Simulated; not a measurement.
# Monolayer InCl: surface electronic structure

Aim: the bands that angle-resolved photoemission would see on monolayer InCl, and the vacuum level.

Program: an electronic-structure code. Level of theory: DFT, PBEsol, plane-wave PAW, default files, scalar-relativistic, in the first sound run; inputs show where later runs differ. Results are calculated unless marked as measured.

This is a report of a sequence of runs, with most program output left out.

## Step 1: The starting structure

Symmetry: Cmc2_1, No. 36, orthorhombic system. Conventional cell: a = 4.411 Å, b = 12.440 Å, c = 4.544 Å, α = 90.00°, β = 90.00°, γ = 90.00°. In has 3 Cl at 2.87 to 3.16 Å nearest. Nearest to Cl lie 3 In at 2.87 to 3.16 Å. Farther neighbours and most contacts between anions are not listed.

## Step 2: The crystal that the slab is cut from

The crystal itself, as given and without relaxation, is the reference for what the surface changes.

input.yaml reads:

```yaml
crystal:
  lattice:
    - [2.205718, -6.219938, 0.0]
    - [2.205718, 6.219938, 0.0]
    - [0.0, 0.0, 4.544146]
  atoms:
    - { symbol: In, position: [0.613621, 0.386379, 0.750097] }
    - { symbol: In, position: [0.386379, 0.613621, 0.250097] }
    - { symbol: Cl, position: [0.844461, 0.155539, 0.765903] }
    - { symbol: Cl, position: [0.155539, 0.844461, 0.265903] }
kpoints:
  mp_grid: { grid: [6, 6, 6] }
scf:
  occupations: { method: fermi_dirac, width: 0.02 }
  n_extra_bands: 4
hamiltonian:
  xc: pbesol
  pseudopotentials: { kind: paw }
output:
  forces: true
  stress: true
```

The run is started by

```sh
$ dft run input.yaml --threads 2 --pin off --max-ram 4096MiB --backend cpu --events-out ev --progress --plain --runs-dir out
```

Wall time 5.5 s (2 threads of Arm Neoverse V2, shared host); peak memory 0.41 GiB.

Numbers from this step:

```
free energy         : -13175.4149 eV
Fermi energy        : 5.002 eV
gap by band count   : 1.386 eV
symmetry operations : 4
pressure            : -2.059 GPa
```

Forces of up to 0.12 eV/Å remain, so this geometry is not at rest at this level. At -2.1 GPa the cell is away from the equilibrium volume of this level: left free, it would shrink.

## Step 3: Relaxation

System of this step: InCl. The cell holds 4 atoms: 2 In and 2 Cl. Its edges and angles: a = 4.544 Å, b = 4.411 Å, c = 18.393 Å, α = 90.0°, β = 90.0°, γ = 90.0°. It derives from InCl. How the cell was made: sheets cut from a layered crystal; 1 sheet. Regions: L1, 1 atom (1 In); L2, 1 atom (1 Cl); L3, 1 atom (1 Cl); rest, 1 atom (1 In). Vacuum lies along c.

The cut or typed positions aren't at rest, and spectra shift with geometry, so the relaxation comes first. A dispersion term is on.

input.yaml reads:

```yaml
crystal:
  lattice:
    - [4.544146, 0.0, 0.0]
    - [0.0, 4.411436, 0.0]
    - [0.0, 0.0, 18.393075698]
  atoms:
    - { symbol: In, position: [0.750097, 0.0, 0.592237855] }
    - { symbol: Cl, position: [0.265903, 0.5, 0.563887256] }
    - { symbol: Cl, position: [0.765903, 0.0, 0.436112744] }
    - { symbol: In, position: [0.250097, 0.5, 0.407762145] }
kpoints:
  mp_grid: { grid: [6, 6, 1] }
scf:
  occupations: { method: fermi_dirac, width: 0.02 }
  n_extra_bands: 8
hamiltonian:
  xc: pbesol
  pseudopotentials: { kind: paw }
  dispersion: d3bj
output:
  forces: true
  write_potential: true
  volumetric_format: []
relax:
  f_tol: 0.03
  max_steps: 45
  cell: { fix: [c, alpha, beta] }
```

Run time: 36 s. Hardware: 2 threads; peak memory 0.55 GiB.

Step by step:

```csv
step,energy less that of the first step (eV),largest force component (eV/Å),pressure (GPa),volume (Å³)
1,0.0000,0.2660,-0.70,368.71
2,-0.0409,0.1610,0.18,355.92
3,-0.0515,0.0391,-0.04,356.37
4,-0.0572,0.0197,-0.09,352.70
5,-0.0590,0.0248,0.06,347.96
6,-0.0597,0.0120,0.03,348.43
7,-0.0600,0.0027,-0.01,349.16
8*,-0.0593,0.0026,-0.01,349.16
```

Relaxation steps marked * repeat the geometry before them on a plane-wave basis chosen anew for their cell, so energy and pressure can jump there.

The run keeps the 4 symmetry operations that it works with, so distortions that break them were not tested.

```csv
cell as run,before,after,change
a (Å),4.544,4.368,-3.9 %
b (Å),4.411,4.346,-1.5 %
```

The atoms that moved most (Å, along periodic axes as changes of fractional coordinates times the final cell, across vacuum about the mean position):

```csv
atom,dx,dy,dz,length
Cl2,-0.037,0.000,-0.096,0.103
Cl3,-0.037,0.000,0.096,0.103
In1,0.037,0.000,0.040,0.055
In4,0.037,0.000,-0.040,0.055
```

Final coordinates:

```xyz
4
Lattice="4.3684 0.0000 0.0000 0.0000 4.3456 0.0000 0.0000 0.0000 18.3931" Properties=species:S:1:pos:R:3
In    3.3134    0.0000   10.9334
Cl    1.1249    2.1728   10.2757
Cl    3.3091    0.0000    8.1174
In    1.1292    2.1728    7.4597
```

This step gave:

| Property | Result |
| --- | --- |
| free energy | -13175.8050 eV |
| Fermi energy | -0.6835 eV |
| pressure | -0.009969 GPa |
| gap on the k-mesh | 2.804 eV |
| ionisation potential, upper face | 5.306 eV |
| upper vacuum level less the lowest empty level (Kohn–Sham affinity) | 2.502 eV |
| ionisation potential, lower face | 5.306 eV |

The relaxation ends with a largest force component of 0.0026 eV/Å.

## Step 4: Layer-resolved bands, DOS and potential

The main run: bands along the zone's path, the projected DOS and the planar potential.

input.yaml reads:

```yaml
crystal:
  lattice:
    - [4.3683854164, 0.0, 0.0]
    - [0.0, 4.345566814, 0.0]
    - [0.0, 0.0, 18.393075698]
  atoms:
    - { symbol: In, position: [0.7584920524, 0.0, 0.5944306405] }
    - { symbol: Cl, position: [0.2575079476, 0.5, 0.5586704951] }
    - { symbol: Cl, position: [0.7575079476, 0.0, 0.4413295049] }
    - { symbol: In, position: [0.2584920524, 0.5, 0.4055693595] }
kpoints:
  mp_grid: { grid: [6, 6, 1] }
scf:
  occupations: { method: fermi_dirac, width: 0.02 }
  n_extra_bands: 8
hamiltonian:
  xc: pbesol
  pseudopotentials: { kind: paw }
output:
  forces: true
  write_potential: true
  volumetric_format: []
  efg: { contact_densities: true }
  dos:
    projected: true
    de: 0.05
    e_range: [-30, 12]
    method: { smearing: { sigma: 0.12, scheme: gaussian } }
  eigenstates:
    kpoints:
      - [0.5, 0.0, 0.0]
      - [0.45833333, 0.0, 0.0]
      - [0.41666667, 0.0, 0.0]
      - [0.375, 0.0, 0.0]
      - [0.33333333, 0.0, 0.0]
      - [0.29166667, 0.0, 0.0]
      # [... 40 more points ...]
      - [0.5, 0.08333333, 0.0]
      - [0.5, 0.04166667, 0.0]
    e_range: [-8.0, 6.0]
    unfold:
      supercell_matrix: [[1, 0, 0], [0, 1, 0], [0, 0, 1]]
      layers:
        axis: 3
        edges: [0.190289, 0.453881, 0.546119, 0.546663, 0.809711]
```

Elapsed: 23 s, on 2 threads; peak memory 0.66 GiB; 46 s of CPU time.

Numbers from this step:

```
free energy                                                         : -13175.2413 eV
Fermi energy                                                        : -0.6836 eV
zero of energy                                                      : valence-band maximum
share of occupied states in no projected shell                      : 0.0017 of the occupied states in the window
upper vacuum level less the lowest empty level (Kohn–Sham affinity) : 2.564 eV
gap on the path                                                     : 2.742 eV
```

A(k,E), total over k along the path and E. Zero: valence-band maximum.

Ten even steps from '0' (0.05 eV⁻¹) to '9' (4.80 eV⁻¹), each cell a mean:
```
865443111244568842235898532358
233332111124332234445666444432
013442222234310001243112442100
123222222222331124410000024421
431000000000124431000000000234
000000000000000000000000000000
000000000000000000000000000000
000000000000000000000000000000
000000000000000000000000000000
432111111111234431000000001234
223422222223432224421101134322
000121000122100001134444421000
111113212321111111111111111111
876543455445678865543112345678
345677777776543355434554334543
000112444321100001355444542100
000122212221000000124786310000
112322222223211112343212443111
443221000112344443210000013444
100000000000001100000000000001
000000000000000000000000000000
000000000000000000000000000000
```
Columns: k along the path (Å⁻¹) from 0 to 2.88; rows upwards: E (eV) from -6.29 to 5.02.

A(k,E), top over k along the path and E. Zero: valence-band maximum.

Ten even steps from '0' (0.02 eV⁻¹) to '9' (2.01 eV⁻¹), each cell a mean:
```
865443100244468742246898532358
223321111123332234445666444432
013442222234310011243112442100
133212222222331124410000024421
431000000000124431000000000234
000000000000000000000000000000
000000000000000000000000000000
000000000000000000000000000000
000000000000000000000000000000
432110000011134431000000001234
223322222223432224421101134322
000121000122100000134444421000
111112212211111111111111111111
665433454334456654432112334456
234556666655432234323444323432
000112333211000001243333432100
000012111221000000013565210000
011221222222211011333112332110
333211000012233333200000012333
000000000000000000000000000000
000000000000000000000000000000
000000000000000000000000000000
```
Columns: k along the path (Å⁻¹) from 0 to 2.88; rows upwards: E (eV) from -6.29 to 5.02.

A(k,E), middle over k along the path and E. Zero: valence-band maximum.

Values in eV⁻¹, 12 rows by 16 columns, each cell a mean:
```
0.48 0.34 0.25 0.12 0.10 0.23 0.33 0.47 0.43 0.28 0.29 0.56 0.51 0.27 0.29 0.45
0.10 0.27 0.32 0.24 0.23 0.31 0.30 0.12 0.09 0.22 0.29 0.14 0.16 0.29 0.20 0.09
0.22 0.12 0.05 0.08 0.08 0.05 0.11 0.21 0.23 0.14 0.04 0.02 0.02 0.04 0.16 0.23
0.04 0.03 0.02 0.02 0.02 0.02 0.03 0.04 0.04 0.03 0.02 0.02 0.02 0.02 0.03 0.04
0.07 0.04 0.03 0.03 0.03 0.03 0.04 0.06 0.06 0.04 0.02 0.02 0.02 0.03 0.04 0.07
0.31 0.31 0.22 0.20 0.21 0.21 0.29 0.31 0.30 0.27 0.14 0.08 0.08 0.17 0.28 0.31
0.16 0.17 0.25 0.19 0.18 0.25 0.18 0.15 0.15 0.16 0.24 0.31 0.30 0.22 0.15 0.15
1.08 1.00 0.81 0.69 0.70 0.77 0.97 1.07 1.07 0.82 0.57 0.40 0.42 0.59 0.88 1.08
0.14 0.21 0.44 0.74 0.76 0.51 0.24 0.15 0.17 0.41 0.65 0.84 0.80 0.63 0.35 0.15
0.22 0.34 0.41 0.35 0.35 0.40 0.36 0.25 0.24 0.40 0.54 0.54 0.55 0.53 0.36 0.22
0.33 0.23 0.12 0.06 0.06 0.10 0.20 0.31 0.32 0.18 0.08 0.05 0.05 0.09 0.22 0.34
0.03 0.03 0.02 0.02 0.02 0.02 0.02 0.03 0.03 0.02 0.02 0.02 0.02 0.02 0.03 0.03
```
Columns: k along the path (Å⁻¹) from 0 to 2.88; rows upwards: E (eV) from -6.29 to 5.02.

Peaks of A(k,E) at the labelled points: for each region the eleven nearest the zero at most, each over 6 % of that point's highest, and the highest may be left out; weight and spread sum the levels within three half widths or 0.3 eV, so near peaks share levels. Peaks of the spectral function, the first 40 of 68 rows:

```csv
point,weight on,E (eV),A (1/eV),weight near the peak,rms spread of levels (eV)
X,total,-4.55,3.235,2,0
X,total,-2.05,5.661,4,0.074
X,total,0.01,3.274,2,0
X,total,2.83,3.277,2,0
X,total,4.87,5.296,4,0.094
X,top,-4.55,1.153,0.713,0
X,top,-2.03,1.846,1.3,0.074
X,top,0.01,1.327,0.814,0
X,top,2.83,1.398,0.855,0
X,top,4.89,2.157,1.63,0.094
X,middle,-4.55,0.915,0.565,0
X,middle,-2.07,1.951,1.38,0.073
X,middle,0.01,0.605,0.364,0
X,middle,2.83,0.469,0.283,0
X,middle,4.83,0.938,0.703,0.093
Γ,total,-4.03,1.785,1,0
Γ,total,-3.07,2.374,3,0.226
Γ,total,-2.61,4.304,4,0.264
Γ,total,-1.87,3.685,3,0.242
Γ,total,-0.25,1.705,1,0
Γ,total,3.21,1.769,1,0
Γ,total,3.95,1.814,1,0
Γ,top,-4.03,0.595,0.333,0
Γ,top,-3.07,0.739,0.959,0.22
Γ,top,-2.59,1.51,1.392,0.258
Γ,top,-1.87,1.372,1.177,0.248
Γ,top,-0.25,0.653,0.385,0
Γ,top,3.21,0.707,0.405,0
Γ,top,3.95,0.676,0.376,0
Γ,middle,-4.03,0.588,0.331,0
Γ,middle,-3.09,0.887,1.065,0.234
Γ,middle,-2.63,1.268,1.197,0.26
Γ,middle,-1.87,0.913,0.63,0.209
Γ,middle,-0.25,0.392,0.229,0
Γ,middle,3.21,0.299,0.168,0
Γ,middle,3.95,0.324,0.181,0
Y,total,-4.53,3.236,2,0
Y,total,-2.05,5.789,4,0.067
Y,total,0.01,3.275,2,0
Y,total,2.81,3.281,2,0
```

The DOS has structure finer than the step of the table below, so its rows give means over 0.5 eV, whole bins alone (the curve runs from -16.0 to 5.78 eV). Peaks (eV: height): total -14.02: 14.2, -12.82: 69.9, -2.02: 8.98; In 4d -12.82: 69.0; Cl 3p -4.02: 2.78, -2.42: 6.90, -2.02: 8.35, -0.22: 3.09; In 5s -4.32: 2.30, -2.42: 0.488, -0.82: 1.86, -0.22: 3.28; In 5p 3.48: 3.96, 4.48: 6.63, 4.98: 6.20, 5.38: 5.58.

DOS against E, zero at the valence-band maximum; means over each step; values in states/eV/cell:

```csv
E (eV),total,In 4d,Cl 3p,In 5s,In 5p,Cl 3s
-15.0,0,0,0,0,0,0
-14.5,0.509,0.0186,4.3e-4,0.0174,0.0444,0.428
-14.0,7.44,0.676,0.00425,0.0812,0.511,6.16
-13.5,0.0543,0.00946,2.2e-5,1.5e-4,0.00278,0.0418
-13.0,31.8,31.5,0.0406,0.00301,0.0219,0.257
-12.5,8.21,7.77,0.00946,0.00221,0.0217,0.400
-12.0,0,0,0,0,0,0
-11.5,0,0,0,0,0,0
-11.0,0,0,0,0,0,0
-10.5,0,0,0,0,0,0
-10.0,0,0,0,0,0,0
-9.5,0,0,0,0,0,0
-9.0,0,0,0,0,0,0
-8.5,0,0,0,0,0,0
-8.0,0,0,0,0,0,0
-7.5,0,0,0,0,0,0
-7.0,0,0,0,0,0,0
-6.5,0,0,0,0,0,0
-6.0,0,0,0,0,0,0
-5.5,0,0,0,0,0,0
-5.0,0.0222,0,0.0117,0.0101,1.6e-4,1.1e-4
-4.5,3.08,0.00277,1.59,1.38,0.0789,0.0180
-4.0,3.75,0.00412,1.98,1.47,0.229,0.0643
-3.5,1.52,0.00228,0.937,0.354,0.182,0.0396
-3.0,2.33,0.00453,1.81,0.145,0.353,0.00807
-2.5,5.68,0.0147,4.67,0.308,0.650,0.0130
-2.0,7.18,0.0177,6.67,0.0515,0.394,0.00821
-1.5,0.637,0.00146,0.585,0.0263,0.0198,0.00195
-1.0,1.74,0.00111,0.751,0.849,0.118,0.0138
-0.5,3.19,0.00154,1.32,1.56,0.280,0.0135
0.0,2.87,9.6e-4,1.20,1.32,0.327,0.0106
0.5,0.00511,0,0.00195,0.00250,6.2e-4,0
1.0,0,0,0,0,0,0
1.5,0,0,0,0,0,0
2.0,0,0,0,0,0,0
2.5,0.121,0,0.00685,7.1e-5,0.0991,0.0110
3.0,1.74,3.2e-4,0.0712,0.0252,1.46,0.127
3.5,3.65,6.3e-4,0.193,0.140,3.03,0.170
4.0,2.53,8.3e-4,0.235,0.0315,2.03,0.0951
4.5,5.50,0.00111,0.621,0.106,4.43,0.0152
5.0,5.99,0.00104,0.564,0.0489,4.84,0.0532
5.5,4.15,4.6e-4,0.371,0.00776,3.01,0.0176
```

This run's widths, added to any smearing of the DOS itself: Gaussian 0.6 eV, Lorentzian 0.1 eV plus 0.08 an eV of depth. Intensity against binding energy, zero at the valence-band maximum; values in % of the maximum within 13 eV:

```csv
binding energy (eV),21.2 eV,40.8 eV,60 eV,1486.7 eV,9251.7 eV
-1,1.18,0.235,0.244,0.350,1.09
0,22.9,1.09,1.20,4.20,31.0
1,19.5,0.918,1.07,3.15,20.6
2,95.3,2.28,3.43,6.78,9.78
3,42.9,1.40,1.84,3.91,10.9
4,31.3,1.49,1.75,4.84,29.1
5,8.19,0.882,0.952,1.80,8.69
6,1.50,0.859,0.870,1.03,2.10
7,0.704,1.13,1.14,1.23,1.78
8,0.422,1.63,1.63,1.71,2.14
9,0.285,2.56,2.56,2.64,3.08
10,0.206,4.62,4.61,4.72,5.23
11,0.157,10.7,10.7,10.8,11.4
12,-,40.6,40.6,40.6,40.6
13,-,96.5,96.4,96.9,98.5
14,-,29.1,28.6,34.3,61.2
15,-,9.30,9.10,11.3,21.8
16,-,-,-,-,-
```

Maxima picked by a test of local sharpness, so broad peaks and shoulders can be missing; peaks within 0.45 eV of a curve's cut are left out. Valence peaks, by row:

```csv
photon energy (eV),binding energy (eV),height (% of the maximum within 13 eV),main shell,its share (%)
21.2,4.093,31.75,Cl 3p,98.49
21.2,2.143,100,Cl 3p,98.76
21.2,0.2934,31.37,Cl 3p,96.78
40.8,12.84,100,In 4d,99.22
60,12.84,100,In 4d,99.42
1487,12.84,100,In 4d,97.15
1487,4.143,5.031,In 5s,45.18
1487,2.193,7.232,Cl 3p,81.19
1487,0.2934,5.716,In 5s,56.76
9252,12.89,100,In 4d,85.89
9252,4.193,31.25,In 5s,88.95
9252,2.443,12.66,In 5s,47.96
9252,0.2934,42.91,In 5s,91.8
```

From the valence-band maximum. Table of planar mean, electrostatic potential by z:

```csv
z (Å),"planar mean, electrostatic potential (eV)"
0,5.31
1,5.31
2,5.31
3,5.31
4,5.30
5,5.27
6,4.73
7,-1.14
8,-6.00
9,4.01
10,-2.14
11,-4.28
12,3.69
13,5.19
14,5.30
15,5.31
16,5.31
17,5.31
18,5.31
```

Shapes are the site's partial DOS without matrix elements, which overweights lines from ligand s bands. The intensity by emission energy less the core level's binding energy, zero at the valence-band maximum; read off at these points; values in % of the unpolarised maximum:

```csv
emission energy less the core level's binding energy (eV),Cl K-beta,"Cl K-beta, E along x","Cl K-beta, E along y","Cl K-beta, E along z","Cl L2,3"
-16.0,0.243,0.238,0.238,0.254,10.5
-15.0,0.307,0.296,0.295,0.329,35.6
-14.0,0.426,0.403,0.402,0.472,99.4
-13.0,0.623,0.587,0.585,0.698,38.7
-12.0,0.595,0.571,0.570,0.644,14.0
-11.0,0.625,0.613,0.612,0.651,5.44
-10.0,0.776,0.764,0.763,0.800,2.93
-9.0,1.04,1.03,1.02,1.07,1.85
-8.0,1.51,1.48,1.48,1.56,1.28
-7.0,2.43,2.37,2.36,2.54,0.953
-6.0,4.79,4.65,4.61,5.13,0.773
-5.0,15.5,14.7,14.5,17.2,0.918
-4.0,38.5,36.6,36.6,42.4,3.15
-3.0,59.0,60.7,60.3,56.0,1.28
-2.2,99.7,101,101,97.1,1.06
-2.0,95.9,98.5,99.3,90.0,0.880
-1.0,34.9,36.2,36.4,32.1,0.989
0.0,26.6,25.2,25.0,29.6,0.874
1.0,5.52,5.44,5.42,5.69,0.224
```

Sums over each group's atoms; left-over states aren't shared out by site. Site centres, by row:

```csv
group,element,shell,occupied states,centre of occupied part (eV),centre up to the window's top (eV)
layer 1,In,5s,1.893,-2.353,-2.062
layer 1,In,5p,0.8083,-4.348,3.169
layer 1,In,4d,9.998,-12.86,-12.86
layer 2,Cl,3s,1.87,-13.65,-12.59
layer 2,Cl,3p,5.395,-2.394,-1.781
layer 3,Cl,3s,1.87,-13.65,-12.59
layer 3,Cl,3p,5.395,-2.394,-1.781
other layers,In,5s,1.893,-2.353,-2.062
other layers,In,5p,0.8083,-4.348,3.169
other layers,In,4d,9.998,-12.86,-12.86
```

Shapes are the site's partial DOS without matrix elements, which overweights lines from ligand s bands. Emission peaks, by row:

```csv
line,energy (eV),height (%)
Cl K-beta,-2.193,100
Cl K-beta,-0.4434,34.43
"Cl K-beta, E along x",-2.143,101.4
"Cl K-beta, E along y",-2.143,102
"Cl K-beta, E along z",-3.993,42.41
"Cl K-beta, E along z",-2.243,97.61
"Cl K-beta, E along z",-0.3434,36.28
"Cl L2,3",-14.04,100
```

Broadened DOS, unweighted empty DOS against E, zero at the valence-band maximum; read off at these points:

E (eV), broadened DOS, unweighted empty DOS (states/eV/cell) and a bar:
```
    -0.97       0.00 
    -0.67       0.00 
    -0.37       0.00 
    -0.07       0.00 
     0.03       0.00 
     0.23       0.00 
     0.53       0.00 
     0.83       0.00 
     1.13       0.00 
     1.43       0.00 
     1.73       0.00 
     2.03       0.01 
     2.23       0.04 
     2.53       0.29 #
     2.83       1.08 ######
     3.13       2.38 ############
     3.43       3.31 #################
     3.73       3.14 ################
     4.03       3.12 ################
     4.33       4.44 #######################
     4.63       5.56 ############################
     4.93       5.87 ##############################
     5.23       5.43 ############################
```

The spectra weight each projected shell by its atomic cross section (Dirac–Hartree–Slater) and angular factor, for linear light with the analyser at 30° from the polarisation. Broadening, on top of any smearing of the DOS itself: a Gaussian of 0.6 eV and a Lorentzian of 0.1 eV plus 0.08 times the binding energy (full widths), Fermi edge at 77 K. Each atom is damped by exp[−depth/(λ cos θ)], θ = 0° from the normal, λ from the universal curve. Curves are cut 10 eV under the photon energy, above any shell that the free atom's threshold puts out of reach, or at the lower edge of the window: 11.2 eV at 21.2 eV, 16 eV at 40.8 eV, 16 eV at 60 eV, 16 eV at 1486.7 eV and 16 eV at 9251.7 eV. Dipole terms alone, which is rough above 3 keV; no background, satellites or final-state effects.

How the area divides among the shells (%):

```csv
shell,21.2 eV,40.8 eV,60 eV,1486.7 eV,9251.7 eV
In 5s,0.0,0.5,0.4,3.2,24.8
In 5p,1.7,0.2,0.0,0.6,2.0
In 4d,0.0,95.1,94.8,83.2,47.4
Cl 3s,0.0,2.4,1.8,7.7,23.5
Cl 3p,98.3,1.7,3.1,5.3,2.2
```

(Part 1 of 2 ends here.)

[Logs are printed without paths, hosts, clocks, repeated set-up lines and the standing remarks that a program may print on its own settings, such as how far it seeks lower states.]

[Hosts, paths, dates, database ids (printed as entryN), source tags and the programs' standing remarks are cut or masked in the printed files.]

[Maps of the electrostatic potential energy from the program leave out the sawtooth potential of an applied field or a dipole correction, so their vacuum need not be flat; work functions include it.]
